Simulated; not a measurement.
**V_O (site 1) in Li2TeO3 (C2/m), charge 0**

Wanted: the geometry of V_O (site 1) at charge 0 in Li2TeO3 (C2/m), and the states that it brings. We take a cell of 48 host atoms with 1 O taken out.

Calculated with an electronic-structure code; plane-wave PAW DFT, PBEsol; relaxation and single points of a defect supercell.

### Step 1. Starting point

The cell holds 47 atoms: 16 Li, 8 Te and 23 O. Its edges and angles: a = 10.792 Å, b = 10.792 Å, c = 12.982 Å, α = 92.3°, β = 92.3°, γ = 123.5°. It derives from Li2TeO3 (space group C2/m). Vacuum lies along c. Nearest the centre at fractional (0.684, 0.684, 0.140): Te41 at 1.86 Å, Li38 at 1.91 Å, Li37 at 1.91 Å, O44 at 2.88 Å, O46 at 2.88 Å, O11 at 3.15 Å, O9 at 3.15 Å, Te5 at 3.30 Å.

As a file:

```xyz
47
Lattice="5.1068 -9.5070 -0.0056 5.1068 9.5070 -0.0056 -1.0817 0.0000 12.9371" Properties=species:S:1:pos:R:3
Li    0.9685   -1.4951    0.9079
Li    0.9685    1.4951    0.9079
Li    3.0566   -1.4951   12.0236
Li    3.0566    1.4951   12.0236
Te    3.5622    0.0000    2.1586
Te    0.4629    0.0000   10.7729
O     2.2937    0.0000   11.1209
O     1.7314    0.0000    1.8107
O     4.1233   -1.4306    1.0863
O    -0.0982   -1.4306   11.8453
O     4.1233    1.4306    1.0863
O    -0.0982    1.4306   11.8453
Li    3.5219    3.2583    0.9051
Li    3.5219    6.2486    0.9051
Li    5.6099    3.2583   12.0208
Li    5.6099    6.2486   12.0208
Te    6.1155    4.7535    2.1558
Te    3.0163    4.7535   10.7701
O     4.8471    4.7535   11.1181
O     4.2848    4.7535    1.8079
O     6.6766    3.3229    1.0835
O     2.4552    3.3229   11.8425
O     6.6766    6.1841    1.0835
O     2.4552    6.1841   11.8425
Li    3.5219   -6.2486    0.9051
Li    3.5219   -3.2583    0.9051
Li    5.6099   -6.2486   12.0208
Li    5.6099   -3.2583   12.0208
Te    6.1155   -4.7535    2.1558
Te    3.0163   -4.7535   10.7701
O     4.8471   -4.7535   11.1181
O     4.2848   -4.7535    1.8079
O     6.6766   -6.1841    1.0835
O     2.4552   -6.1841   11.8425
O     6.6766   -3.3229    1.0835
O     2.4552   -3.3229   11.8425
Li    6.0753   -1.4951    0.9023
Li    6.0753    1.4951    0.9023
Li    8.1633   -1.4951   12.0181
Li    8.1633    1.4951   12.0181
Te    8.6689    0.0000    2.1530
Te    5.5697    0.0000   10.7673
O     7.4004    0.0000   11.1153
O     9.2300   -1.4306    1.0807
O     5.0086   -1.4306   11.8397
O     9.2300    1.4306    1.0807
O     5.0086    1.4306   11.8397
```

The host's dielectric constants go in as inputs: principal values (1.60, 2.10, 2.36) for the electrons alone, principal values (1.80, 3.21, 4.27) with the ions, computed on the host (DFPT, PBEsol, on the LDA cell), and a cell off the functional's own equilibrium shifts the ionic part.

The cell's shortest repeat is 10.2 Å.

### Step 2. Relaxation, PBEsol

Each atom starts 0.05 Å or so off its site in a random direction: a symmetric start keeps its symmetry, and would miss off-centre moves and Jahn–Teller distortions. Forces are taken at the zone centre alone.

Contents of q0.relax_smeared/input.yaml:

```yaml
crystal:
  lattice:
    - [2.55337514, -4.75348594, -0.00279077]
    - [2.55337514, 4.75348594, -0.00279077]
    - [-1.08167048, 0.0, 12.9371178]
  atoms:
    - { symbol: Li, position: [0.36180761, 0.04727223, 0.07026597] }
    - { symbol: Li, position: [0.04727223, 0.36180761, 0.07026597] }
    - { symbol: Li, position: [0.95272777, 0.63819239, 0.92973403] }
    - { symbol: Li, position: [0.63819239, 0.95272777, 0.92973403] }
    - { symbol: Te, position: [0.73294871, 0.73294871, 0.16717189] }
    - { symbol: Te, position: [0.26705129, 0.26705129, 0.83282811] }
    - { symbol: O, position: [0.63127908, 0.63127908, 0.85988175] }
    - { symbol: O, position: [0.36872092, 0.36872092, 0.14011825] }
    - { symbol: O, position: [0.97575306, 0.67479885, 0.08431991] }
    - { symbol: O, position: [0.32520115, 0.02424694, 0.91568009] }
    - { symbol: O, position: [0.67479885, 0.97575306, 0.08431991] }
    - { symbol: O, position: [0.02424694, 0.32520115, 0.91568009] }
  supercell: [2, 2, 1]
  defects: [{ vacancy: 43 }]
basis:
  ecutwfc: 420
  xc_grid: 2
hamiltonian:
  xc: pbesol
kpoints:
  mp_grid: { grid: [1, 1, 1] }
scf:
  occupations: { method: fermi_dirac, width: 0.01 }
  max_iter: 60
output:
  forces: true
  charged_corrections:
    epsilon: [[2.36, 0.0, -0.04], [0.0, 2.1, 0.0], [-0.04, 0.0, 1.6]]
    static_epsilon: [[4.27, 0.0, -0.11], [0.0, 3.21, 0.0], [-0.11, 0.0, 1.8]]
relax:
  f_tol: 0.01
  max_steps: 80
  random_displacement: { amplitude: 0.05, seed: 8 }
checkpoint:
  write: "../q0.relax_smeared.run"
  compress: false
  write_wavefunctions: true
  write_every: 100000
```

Launch:

```bash
$ dft run input.yaml --threads 4 --pin off --max-ram 7536MiB --backend cpu --events-out ev --progress --plain --runs-dir out
```

Numbers of over 12 decimals in the logs are rounded to 6 here.

Output:

```text
[... repeated set-up lines and file paths are left out, and long positions are rounded to six places ...]
Engine: dft, x86_64-unknown-linux-gnu
Pseudopotentials: kind: paw
Pseudopotential: Li, paw, valence charge 3, recommended cutoff 420 eV (normal), Li.paw
Pseudopotential: Te, paw, valence charge 16, recommended cutoff 420 eV (normal), Te.paw
Pseudopotential: O, paw, valence charge 6, recommended cutoff 420 eV (normal), O.paw
Functional definition: PBEsol
  exchange = pbesol_x
  correlation = pbesol_c
Crystal: 47 atoms, lattice volume = 1256.072 Å³
Basis set: ecut = 420 eV, 24525 PW (Γ), exchange–correlation on 150×150×180 points (8 copies of the dense FFT grid, shifted against one another)
Bands: 204, of which v1, the nominal top of the filled ones, is band 157 counted from 1 (156 counted from 0)
Symmetry: 1 space group operations
k-points: 1
Non-local potential: Li, projectors of the file, l = 0: 3, l = 1: 2, l = 2: 1
Non-local potential: Te, projectors of the file, l = 0: 2, l = 1: 2, l = 2: 2, l = 3: 2
Non-local potential: O, projectors of the file, l = 0: 2, l = 1: 2, l = 2: 1
PAW form: soft (Blöchl's): semilocal exchange-correlation on the pseudo side does not see the compensation charge
PAW frozen core: Te, regenerated for the run's functional, and the local potential with it (the file was generated under x = pbe(κ = 0.804, μ = 0.219515), c = pbe(β = 0.066725))
PAW frozen core: O, regenerated for the run's functional, and the local potential with it (the file was generated under x = pbe(κ = 0.804, μ = 0.219515), c = pbe(β = 0.066725))
PAW one-centre angular grid: Li, 110 points (default); XC on 64 Gauss nodes
PAW one-centre angular grid: Te, 590 points (default); XC on 64 Gauss nodes
PAW one-centre angular grid: O, 110 points (default); XC on 64 Gauss nodes
Initial density: superposition of atomic densities (neutral atoms: chi_scale 0, normalization atom), corrected by the library's trained network
Initial wavefunctions: pseudopotential atomic-orbital guess
Functional: x = pbesol(κ = 0.804, μ = 0.123457), c = pbesol(β = 0.046)
SCF iter   1: F=—  HF=-71376.995450 eV  |F-HF|=—  |Δ(HF+E_count)|=         —  Δρ=9.11e-3  dr2=1.17e0  ethr=1.77e-3  ⟨swp⟩=6.0  Hψ=936  notcnv=0  defer=18
preconditioner: auto → Resta (q_TF=auto, 2.165 Å⁻¹)  ε∞=2.5  [insulator: Δε(μ)=2.465 eV  Ē_g=12.245 eV  σ=0.010 eV  W_gap=1.00  n_scr=216 (ndim 8)  ℏωp=14.9 eV  f_vac=0.487  D(μ)=0.00/eV (n_scr^D=0)  ε∞_Penn≈2.5  vacuum switching on, ρ_ref=1.1e-2 e/Å³]
SCF iter   2: F=—  HF=-71376.719212 eV  |F-HF|=—  |Δ(HF+E_count)|=   2.76e-1  Δρ=3.72e-3  dr2=1.98e-1  ethr=3.74e-4  ⟨swp⟩=3.0  Hψ=338  notcnv=0  defer=39
SCF iter   3: F=—  HF=-71376.673056 eV  |F-HF|=—  |Δ(HF+E_count)|=   4.62e-2  Δρ=1.11e-3  dr2=3.15e-2  ethr=6.31e-5  ⟨swp⟩=3.0  Hψ=315  notcnv=0  defer=39
SCF iter   4: F=—  HF=-71376.665368 eV  |F-HF|=—  |Δ(HF+E_count)|=   7.69e-3  Δρ=5.18e-4  dr2=4.68e-3  ethr=1.00e-5  ⟨swp⟩=4.0  Hψ=287  notcnv=0  defer=39
SCF iter   5: F=—  HF=-71376.665335 eV  |F-HF|=—  |Δ(HF+E_count)|=   3.33e-5  Δρ=4.69e-4  dr2=2.68e-3  ethr=1.49e-6  ⟨swp⟩=2.0  Hψ=343  notcnv=0  defer=39
SCF iter   6: F=—  HF=-71376.664907 eV  |F-HF|=—  |Δ(HF+E_count)|=   4.28e-4  Δρ=7.04e-5  dr2=5.56e-5  ethr=8.54e-7  ⟨swp⟩=2.0  Hψ=273  notcnv=0  defer=39
SCF iter   7: F=—  HF=-71376.665874 eV  |F-HF|=—  |Δ(HF+E_count)|=   9.67e-4  Δρ=3.33e-5  dr2=1.19e-5  ethr=1.77e-8  ⟨swp⟩=2.0  Hψ=322  notcnv=0  defer=39
SCF iter   8: F=—  HF=-71376.665876 eV  |F-HF|=—  |Δ(HF+E_count)|=   1.63e-6  Δρ=1.47e-5  dr2=2.60e-6  ethr=3.79e-9  ⟨swp⟩=2.0  Hψ=265  notcnv=0  defer=39
SCF iter   9: F=-71376.665876 eV  HF=-71376.665876 eV  |F-HF|=8.78e-8  |Δ(HF+E_count)|=   5.53e-7  Δρ=5.55e-6  dr2=3.86e-7  ethr=7.96e-10  ⟨swp⟩=4.0  Hψ=544  notcnv=0
SCF 1 converged in 9 iterations: F = -71376.665876 eV  dr2 = 3.86e-7
  greatest PAW one-centre occupation: 1.000 electrons in one spin orbital (limit 2), on the Li atom at site 38 (counted from 0), in its partial waves of l = 0
relax step   1: F+E_penalty+E_count = -71376.66587611 eV  Δ(F+E_penalty+E_count) = +0.000e0 eV  max|allowed force component| = 1.769e0 eV/Å  Δτ_max = 0.0000 Å  (9 SCF iters, dr2 threshold 2.50e-6 eV, accepted)
[... the SCF cycles and remarks between the steps are left out from here to the last step ...]
relax step   2: F+E_penalty+E_count = -71377.17761028 eV  Δ(F+E_penalty+E_count) = -5.117e-1 eV  max|allowed force component| = 4.480e-1 eV/Å  Δτ_max = 0.1986 Å  (6 SCF iters, dr2 threshold 1.00e-4 eV, accepted)
relax step   3: F+E_penalty+E_count = -71377.30346571 eV  Δ(F+E_penalty+E_count) = -1.259e-1 eV  max|allowed force component| = 1.518e-1 eV/Å  Δτ_max = 0.1155 Å  (7 SCF iters, dr2 threshold 1.25e-5 eV, accepted)
relax step   4: F+E_penalty+E_count = -71377.26381838 eV  Δ(F+E_penalty+E_count) = +3.965e-2 eV  max|allowed force component| = 2.844e-1 eV/Å  Δτ_max = 0.1590 Å  (9 SCF iters, dr2 threshold 1.48e-6 eV, rejected (line search))
relax step   5: F+E_penalty+E_count = -71377.34028956 eV  Δ(F+E_penalty+E_count) = -3.682e-2 eV  max|allowed force component| = 4.622e-2 eV/Å  Δτ_max = 0.0532 Å  (9 SCF iters, accepted)
relax step   6: F+E_penalty+E_count = -71377.34189775 eV  Δ(F+E_penalty+E_count) = -1.608e-3 eV  max|allowed force component| = 1.696e-2 eV/Å  Δτ_max = 0.0169 Å  (7 SCF iters, dr2 threshold 1.98e-7 eV, accepted)
SCF iter   1: F=—  HF=-71377.341409 eV  |F-HF|=—  |Δ(HF+E_count)|=         —  Δρ=2.48e-4  dr2=5.58e-4  ethr=1.51e-6  ⟨swp⟩=4.0  Hψ=441  notcnv=0  defer=38
SCF iter   2: F=—  HF=-71377.341292 eV  |F-HF|=—  |Δ(HF+E_count)|=   1.17e-4  Δρ=1.34e-4  dr2=1.45e-4  ethr=1.78e-7  ⟨swp⟩=2.0  Hψ=274  notcnv=0  defer=38
SCF iter   3: F=—  HF=-71377.341271 eV  |F-HF|=—  |Δ(HF+E_count)|=   2.14e-5  Δρ=7.63e-5  dr2=6.55e-5  ethr=4.62e-8  ⟨swp⟩=2.0  Hψ=261  notcnv=0  defer=38
SCF iter   4: F=—  HF=-71377.342060 eV  |F-HF|=—  |Δ(HF+E_count)|=   7.89e-4  Δρ=1.40e-5  dr2=1.72e-6  ethr=2.09e-8  ⟨swp⟩=2.0  Hψ=323  notcnv=0  defer=38
SCF iter   5: F=—  HF=-71377.342060 eV  |F-HF|=—  |Δ(HF+E_count)|=   3.23e-7  Δρ=8.96e-6  dr2=9.83e-7  ethr=5.48e-10  ⟨swp⟩=2.0  Hψ=267  notcnv=0  defer=38
SCF iter   6: F=-71377.342060 eV  HF=-71377.342060 eV  |F-HF|=1.12e-8  |Δ(HF+E_count)|=   1.27e-7  Δρ=2.28e-6  dr2=5.27e-8  ethr=3.18e-11  ⟨swp⟩=3.0  Hψ=710  notcnv=0
SCF 7 converged in 6 iterations: F = -71377.342060 eV  dr2 = 5.27e-8
relax step   7: F+E_penalty+E_count = -71377.34206006 eV  Δ(F+E_penalty+E_count) = -1.623e-4 eV  max|allowed force component| = 2.183e-3 eV/Å  Δτ_max = 0.0040 Å  (6 SCF iters, accepted)
NSCF: frozen V_eff on 1 k-points
the band table was solved once a step of the walk had ended and its energy, with any forces and stress, was formed, with the checks that follow a solve (951 applications of the Hamiltonian). They found nothing against the state; [...]
SCF converged after 6 iterations
Free energy (F): -71377.342060 eV
Harris-Foulkes:  -71377.342060 eV  (|F-HF|=1.12e-8)
Internal energy: -71377.342060 eV  (E = F + TS)
E sigma→0 (E₀):  -71377.342060 eV
Fermi energy:    2.152725 eV
--- Per-component energies (eV) ---
  E_band       = -5661.015715
  E_kinetic    = 5843.204639
  E_local      = -81841.293501  (includes V_loc(G=0)·N_el)
  E_nonlocal   = -1872.877502
  E_hartree    = 39743.663570
  E_xc         = -2835.069425
  E_vxc        = -3207.007001  (∫ρ·V_xc dr)
  E_paw        = -40510.368499  (= ΣΔE_a)
  E_vpaw       = -4070.426732  (= ΣTr[D̂ρ^β])
  E_aug_tail   = 0.054854  (compensation charges beyond the density's cutoff)
  E_ewald      = 10091.533662
  E_core_change = 3.810143  (= ΣΔE_core)
  E_smearing   = -0.000000  (= −TS)
  E_closure    = 0.000000  (closes the sum)
  Σ components = -71377.342060   (vs F -71377.342060, Δ=0.00e0)
--- Forces (eV/Å), atoms counted from 1 ---
  atom   1  Li    -0.00090256     0.00033671    -0.00001853
  atom   2  Li    -0.00014208    -0.00017311     0.00016314
  [... 2 atoms left out ...]
  atom   5  Te     0.00128629     0.00043081     0.00153141
  [... 3 atoms left out ...]
  atom   9  O     -0.00041076    -0.00060153     0.00029294
  [... 1 atom left out ...]
  atom  11  O     -0.00045204     0.00162748    -0.00011062
  [... 25 atoms left out ...]
  atom  37  Li     0.00029610    -0.00099593     0.00050895
  atom  38  Li    -0.00006440     0.00075680     0.00103537
  [... 2 atoms left out ...]
  atom  41  Te    -0.00218321    -0.00031864     0.00069832
  [... 2 atoms left out ...]
  atom  44  O      0.00107850     0.00033250     0.00057946
  atom  45  O      0.00059587     0.00076896    -0.00121538
  atom  46  O      0.00105997     0.00105730    -0.00067896
  atom  47  O     -0.00050407    -0.00106385    -0.00110387
  max |Σ_I F_I| component: 7.95e-5 eV/Å
--- Band table (eV) ---
  k-point 0: bands = ["-42.9250", "-42.9224", "-42.3662", "-42.3611", [... 196 left out ...] "8.1174", "8.3363", "8.4335", "8.4581"]
--- Relaxed structure (7 steps of the walk, 6 accepted, 0 SCFs on fresh bases) ---
  F+E_penalty+E_count = -71377.34206006 eV   max|allowed force component| = 2.183e-3 eV/Å
  atoms:
    - { symbol: Li, position: [0.170746, 0.016098, 0.073669] }
    - { symbol: Li, position: [0.015894, 0.170889, 0.073736] }
    [... 2 atoms left out ...]
    - { symbol: Te, position: [0.368584, 0.368703, 0.167905] }
    [... 3 atoms left out ...]
    - { symbol: O, position: [0.497404, 0.347029, 0.087522] }
    [... 1 atom left out ...]
    - { symbol: O, position: [0.346948, 0.497582, 0.087565] }
    [... 25 atoms left out ...]
    - { symbol: Li, position: [0.687278, 0.522774, 0.066064] }
    - { symbol: Li, position: [0.522643, 0.687490, 0.066074] }
    [... 2 atoms left out ...]
    - { symbol: Te, position: [0.842640, 0.842761, 0.159084] }
    [... 2 atoms left out ...]
    - { symbol: O, position: [0.981596, 0.828859, 0.079701] }
    - { symbol: O, position: [0.664706, 0.514864, 0.916710] }
    - { symbol: O, position: [0.828680, 0.981716, 0.079743] }
    - { symbol: O, position: [0.514726, 0.664921, 0.916724] }
```

The job ended after 18 s (4 threads of Intel Xeon 6975P-C (Granite Rapids), shared host; peak memory 1.3 GiB; 65 s of CPU time).

Step by step:

```tsv
step	energy less that of the first step (eV)	largest force component (eV/Å)
1	0.0000	1.7692
2	-0.5117	0.4480
3	-0.6376	0.1518
4	-0.5979	0.2844
5	-0.6744	0.0462
6	-0.6760	0.0170
7	-0.6762	0.0022
```

Relaxation step 4 was tried and not accepted.

The atoms that moved most (Å, from the sites as typed, ahead of the random displacement, the mean shift of all atoms taken out):

```tsv
atom	dx	dy	dz	length
Te41	-0.231	0.000	-0.103	0.253
O11	0.098	0.000	0.044	0.107
O9	0.097	-0.001	0.043	0.106
Li2	-0.091	-0.023	0.047	0.105
Li1	-0.091	0.023	0.046	0.105
Li38	0.036	0.070	-0.053	0.095
Li37	0.036	-0.070	-0.053	0.095
O44	-0.068	-0.023	-0.058	0.092
```

The largest force component ends at 0.0022 eV/Å, within the tolerance of 0.01 eV/Å. The energy fell by 0.68 eV, counted from the randomly displaced start.

Neighbours of the ideal centre at the end:

```tsv
atom	distance (Å)
Te41	1.615
Li37	1.974
Li38	1.976
O44	2.848
O46	2.849
O9	3.061
O11	3.062
Te5	3.275
O45	3.302
O47	3.303
```

(Part 1 of 2 ends here.)

[Logs are printed without paths, hosts, clocks, repeated set-up lines and the standing remarks that a program may print on its own settings, such as how far it seeks lower states.]

[Hosts, paths, dates, database ids (printed as entryN), source tags and the programs' standing remarks are cut or masked in the printed files.]

[A defect's name tells the site on which it was built; relaxed atoms can leave that site.]

[For some hosts the program warned that the k-mesh of the response run may be too coarse for force constants and the static dielectric constant; such warnings are not shown here.]
